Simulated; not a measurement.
# AlN (P6_3mc): C_N, q = +1, part 3 of 3

Aim: the structure, spin and electronic states of C_N in AlN (P6_3mc) with charge +1. The model is a cell of 72 host atoms with 1 N taken out and 1 C put in.

Plane-wave PAW DFT, r2SCAN and PBEsol; relaxation and single points of a defect supercell at fixed charge in a uniform background.

So far. Step 3 (Single point on the relaxed structure): Under r2SCAN at the first k-point of a 2×2×2 shifted mesh, the highest filled state is spin down, spread over 11 of 72 atoms, and the lowest empty one, 0.92 eV above it, is spin down, spread over 4 of 72 atoms.

### Step 4. Single point, PBEsol

Level of this step: plane-wave PAW DFT, PBEsol; single point of a charged defect supercell on the structure relaxed with r2SCAN; PAW set soft_1.

PBEsol on the same structure is run to see how far the result rests on the functional, though not on the errors that semilocal functionals share; the sampling changes too, to one point at (¼, ¼, ¼), so differences hold both changes. This run also reports how far each state near the gap is spread, and the spin density at the nuclei.

The sampling is now one point at (¼, ¼, ¼).

qp1_M2.pbesol/input.yaml

```yaml
crystal:
  checkpoint: "../qp1_M2.relax.run"
  host: checkpoint
total_charge: 1
basis:
  ecutwfc: 420
  xc_grid: 2
hamiltonian:
  xc: pbesol
  pseudopotentials: { kind: paw, paw: { folder: soft_1 }, xc_functional: pbe }
kpoints:
  mp_grid: { grid: [1, 1, 1], shift: [0.25, 0.25, 0.25] }
magnetization:
  spin_polarized: true
  initial_magnetization: 2
  spin_locking: { lock_magnetization: hard }
scf:
  occupations: { method: fermi_dirac, width: 0.01 }
  max_iter: 80
output:
  forces: true
  eigenvalues: true
  charged_corrections:
    epsilon: [4.49, 4.49, 4.72]
    static_epsilon: [8.15, 8.15, 9.65]
    defect_position: [0.555556, 0.444444, 0.440398]
  eigenstates: { localisation: true }
  populations: true
  efg: {}
checkpoint:
  write: "../qp1_M2.pbesol.run"
  compress: false
  write_wavefunctions: false
  write_every: 100000
```

Run with:

```
$ dft run input.yaml --threads 4 --pin off --max-ram 7536MiB --backend cpu --events-out ev --progress --plain --runs-dir out
```

Numbers of over 12 decimals in the logs are rounded to 6 here.

What it wrote:

```text
[...]
Crystal: 72 atoms, lattice volume = 748.907 Å³
Basis set: ecut = 420 eV, 14685 PW (Γ), exchange–correlation on 128×128×144 points (8 copies of the dense FFT grid, shifted against one another)
Bands: 216, of which v1, the nominal top of the filled ones, is band 143 counted from 1 (142 counted from 0)
Symmetry: 1 space group operations
[...]
k-points: 1
[...]
Starting moments: Σ|m| = 2 μB on 1 of 72 sites
[...]
SCF iter   1: F=—  HF=-32536.276406 eV  |F-HF|=—  |Δ(HF+E_count)|=         —  Δρ=6.69e-2 (↑6.69e-2 ↓6.64e-2)  dr2=1.62e2  dr2_m=1.74e-1  M=2.000 μB ∫|m|=2.078 μB  β_m=0.30  ethr=3.10e-3  ⟨swp⟩=6.0  Hψ=1678  notcnv=0  defer=86
[...]
atom  58  Al V_zz =    -1.161231   η = 0.5373   by run symmetry: allowed
[...]
atom  64  N  V_zz =    -0.589029   η = 0.5012   by run symmetry: allowed
[...]
--- Band table (eV) ---
[...]
--- Löwdin populations: 72 sites ---
  site symbol       q [e]    m [muB]
     0     Al      1.9250    -0.0015
     1     Al      1.9240    -0.0016
  [... 23 atoms left out ...]
    25     Al      1.9755    -0.0070
  [... 5 atoms left out ...]
    31      N      5.9647     0.0708
    32     Al      1.9532     0.0334
    33     Al      1.9535     0.0362
    34      C      4.7427     1.1422
    35      N      5.9671     0.0746
    36     Al      1.9260    -0.0051
  [... 2 atoms left out ...]
    39      N      5.9608     0.0873
  [... 17 atoms left out ...]
    57     Al      1.9769    -0.0099
  [... 5 atoms left out ...]
    63      N      5.9679     0.0626
  [... 8 atoms left out ...]
  spilling = 0.007635 (of n_electrons = 286.000000)
[key lines of the parts left out:]
SCF converged after 11 iterations
Magnetization: 2.0000 μB (144.0000 up, 142.0000 down)
Free energy (F): -32486.208403 eV
Fermi energy:    7.288937 (↑ 9.537294, ↓ 7.288937) eV
```

It took 31 s on 4 threads of AMD EPYC 7R13 (Zen 3), shared host; peak memory 2 GiB.

Under PBEsol at one point at (¼, ¼, ¼) the largest force component on this structure is 0.31 eV/Å, so it isn't at rest in these settings.

Under PBEsol at one point at (¼, ¼, ¼), the highest filled state is spin down, spread over 7 of 72 atoms, and the lowest empty one, 0.47 eV above it, is spin down, spread over 5 of 72 atoms.

The largest moments in the atoms' spheres: C35 0.68, N40 0.06, N36 0.05, N32 0.05, N60 0.05, N27 0.05 μB.

Contact couplings A = (2/3) μ0 ge μB gN μN ρs / (2S h), for each element's most abundant magnetic isotope:

| atom | isotope | distance from the centre (Å) | contact spin density (e/Å³) | A (MHz) |
| --- | --- | --- | --- | --- |
| C35 | 13C | 0.07 | 0.177 | 14.7 |
| Al58 | 27Al | 2.01 | -0.166 | -14.3 |
| Al26 | 27Al | 2.01 | -0.143 | -12.4 |
| Al33 | 27Al | 2.06 | -0.0639 | -5.5 |
| Al37 | 27Al | 3.07 | 0.0475 | 4.1 |

From the caveats of place-levels on the r2SCAN run of this state at a 2×2×2 shifted mesh, each cut to its opening words:

- charge +1 (2 μB): flagged: stability check not made

### Step 5. What came out

```
charge                                                                     : +1
total moment                                                               : 2.00 μB, locked in the input
energy gained in the first finished relaxation of this state as set up     : 2.19 eV, from the randomly displaced start
largest displacement from the ideal sites (r2SCAN)                         : 0.16 Å
neighbours of C35 (r2SCAN)                                                 : Al 1.97, Al 1.98, Al 2.06, Al 2.10, Al 3.03, N 3.03, N 3.04, N 3.06, N 3.06, N 3.07 Å
correction by place-levels, image charge and alignment (r2SCAN)            : 0.24 eV
move of C35 off its site                                                   : 0.07 Å
highest filled state at the first k-point (r2SCAN, 2×2×2 shifted mesh)     : spin down, spread over 11 of 72 atoms
lowest empty state at the first k-point (r2SCAN, 2×2×2 shifted mesh)       : 0.92 eV above it, spin down, spread over 4 of 72 atoms
largest moment in an atom's sphere (r2SCAN, 2×2×2 shifted mesh)            : 0.77 μB on C35
largest contact hyperfine coupling (r2SCAN, 2×2×2 shifted mesh)            : 45 MHz (13C, C35)
highest filled state at the first k-point (PBEsol, one point at (¼, ¼, ¼)) : spin down, spread over 7 of 72 atoms
lowest empty state at the first k-point (PBEsol, one point at (¼, ¼, ¼))   : 0.47 eV above it, spin down, spread over 5 of 72 atoms
largest moment in an atom's sphere (PBEsol, one point at (¼, ¼, ¼))        : 0.68 μB on C35
```

What this shows: At charge +1 the cell relaxes by 2.19 eV from its start (a figure that depends in part on that start) in its first finished relaxation; after the last one (r2SCAN) atoms stand up to 0.16 Å from the ideal sites; at the first k-point (r2SCAN, 2×2×2 shifted mesh) the highest filled state is spread over 11 of 72 atoms and the lowest empty one lies 0.92 eV above it. place-levels (r2SCAN) holds charge +1 at 2 μB (lowest) and 0 μB (0.45 eV over the lowest), and puts (+1/0) at 0.21 eV above the valence top, with a gap of 4.88 eV. The energy fell by 2.194 eV from the randomly displaced start; against the sites as typed, Al33 ends farthest off, by 0.16 Å, once the mean shift is taken out. Against a neutral run at the same places, place-levels reads the difference in charge as narrow (0.85 Å where it is widest against the cell, wide from 1.40 Å); the carrier so read can be that of either run. Limits (r2SCAN results): r2SCAN makes the gap too small and tends to spread out bound carriers.

[Logs are printed without paths, hosts, clocks, repeated set-up lines and the standing remarks that a program may print on its own settings, such as how far it seeks lower states.]

[Hosts, paths, dates, database ids (printed as entryN), source tags and the programs' standing remarks are cut or masked in the printed files.]

[A defect's name tells the site on which it was built; relaxed atoms can leave that site.]

[For some hosts the program warned that the k-mesh of the response run may be too coarse for force constants and the static dielectric constant; such warnings are not shown here.]
